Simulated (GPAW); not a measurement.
Consider MgCr2O4 (Fd-3m).

```
Cr Mg O
1.0
     0.00000    4.16440    4.16440
     4.16440    0.00000    4.16440
     4.16440    4.16440    0.00000
Cr Mg O
4 2 8
Direct
  0.12500 0.62500 0.12500
  0.12500 0.12500 0.62500
  0.62500 0.12500 0.12500
  0.12500 0.12500 0.12500
  0.75000 0.75000 0.75000
  0.50000 0.50000 0.50000
  0.88628 0.88628 0.34114
  0.36372 0.90885 0.36372
  0.88628 0.88628 0.88628
  0.90885 0.36372 0.36372
  0.88628 0.34114 0.88628
  0.36372 0.36372 0.90885
  0.34114 0.88628 0.88628
  0.36372 0.36372 0.36372
```

Absorber: atom 7, with 1 Mg at 1.97 Å and 3 Cr at 1.99 Å (distorted tetrahedral, site symmetry 3m). Method: GPAW, LDA + U (Cr 3 eV), full core hole (charged cell), 14-atom cell with 5.9 Å between holes, 5×5×5 k points, dipole transitions, Gaussian full width 0.9 eV up to 4 eV, rising linearly to 3.5 eV at 25 eV.

**Question.** Where do the maxima of the O K edge fall?

Main maxima up to 24 eV above the zero (height): 0.6 eV (1.63), 2.5 eV (1.30), 5.1 eV (1.48), 9.7 eV (2.13) and 16.9 eV (0.88). A K edge sees empty p states; the first features are O p mixed into the empty d states of the Cr neighbours, and the broad ones above probably into the cations' higher empty bands. The total-energy difference plus the lowest empty eigenvalue puts the zero at 526.37 eV. The functional and the charged cell's background leave an error in such absolute values: in the free atom LDA prices this hole 4.1 eV below PBE (computed apart), and PBE is itself good to a few eV.

The O K spectrum (energy from the lowest empty level; intensity scaled to a mean of 1 over the first 20 eV):

| E (eV) | intensity |
| --- | --- |
| -2.0 | 0.00 |
| -1.5 | 0.00 |
| -1.0 | 0.00 |
| -0.5 | 0.10 |
| 0.0 | 0.77 |
| 0.5 | 1.62 |
| 1.0 | 1.23 |
| 1.5 | 0.97 |
| 2.0 | 1.14 |
| 2.5 | 1.30 |
| 3.0 | 0.94 |
| 3.5 | 0.50 |
| 4.0 | 0.67 |
| 4.5 | 1.09 |
| 5.0 | 1.46 |
| 5.5 | 1.28 |
| 6.0 | 0.66 |
| 6.5 | 0.41 |
| 7.0 | 0.64 |
| 7.5 | 1.03 |
| 8.0 | 1.25 |
| 8.5 | 1.43 |
| 9.0 | 1.79 |
| 9.5 | 2.11 |
| 10.0 | 2.02 |
| 10.5 | 1.63 |
| 11.0 | 1.27 |
| 11.5 | 1.04 |
| 12.0 | 0.89 |
| 12.5 | 0.78 |
| 13.0 | 0.69 |
| 13.5 | 0.62 |
| 14.0 | 0.60 |
| 14.5 | 0.63 |
| 15.0 | 0.70 |
| 15.5 | 0.77 |
| 16.0 | 0.83 |
| 16.5 | 0.87 |
| 17.0 | 0.88 |
| 17.5 | 0.84 |
| 18.0 | 0.77 |
| 18.5 | 0.68 |
| 19.0 | 0.61 |
| 19.5 | 0.57 |
| 20.0 | 0.56 |
| 20.5 | 0.58 |
| 21.0 | 0.60 |
| 21.5 | 0.63 |
| 22.0 | 0.65 |
| 22.5 | 0.66 |
| 23.0 | 0.67 |
| 23.5 | 0.67 |
| 24.0 | 0.66 |
| 24.5 | 0.65 |
| 25.0 | 0.64 |
| 25.5 | 0.63 |
| 26.0 | 0.63 |
| 26.5 | 0.64 |
| 27.0 | 0.66 |
| 27.5 | 0.69 |
| 28.0 | 0.72 |
| 28.5 | 0.75 |
| 29.0 | 0.78 |
| 29.5 | 0.82 |
| 30.0 | 0.85 |

The hole lies in one spin channel, while the script sums the empty states of both and takes the lower zero; where the two channels are split, this blurs and shifts the curve. The spins start antiferromagnetically in a simple order, which needn't be the measured one; gap and edge can depend on it. The holes are only 5.9 Å apart, so the shape is probably not converged with cell size; no larger cell was run here. The mesh is coarse (0.26 Å⁻¹ between points), so small maxima may be mesh ripples. The structure is a published determination, not relaxed.

What the underlying runs cost (GPAW, LDA+U, spin-polarised, MgCr2O4, 14 atoms, cutoff 500 eV), all on 4 MPI ranks of Arm Neoverse V2, shared host:

| run | k-mesh | spectrum's k-mesh | empty bands | core hole | wall time |
| --- | --- | --- | --- | --- | --- |
| SCF | 5×5×5 | – | – | – | 4.1 min |
| core-level spectrum | 4×4×4 | 5×5×5 | 109 | FCH | 7 min |

[Banner, clock and machine lines of the logs are left out without a mark of their own.]

[Logs are printed without paths, hosts, clocks, repeated set-up lines and the standing remarks that a program may print on its own settings, such as how far it seeks lower states.]

[Hosts, paths, dates, database ids (printed as entryN), source tags and the programs' standing remarks are cut or masked in the printed files.]

[Lists of maxima count a maximum above −3 eV only where it reaches 4 % of the highest in the window and stands out from its surroundings by 2 % of it (1.5 % where it reaches 55 %); shoulders and weaker maxima are passed over, and of the rest the first, up to two pre-edge ones and the few strongest are named.]
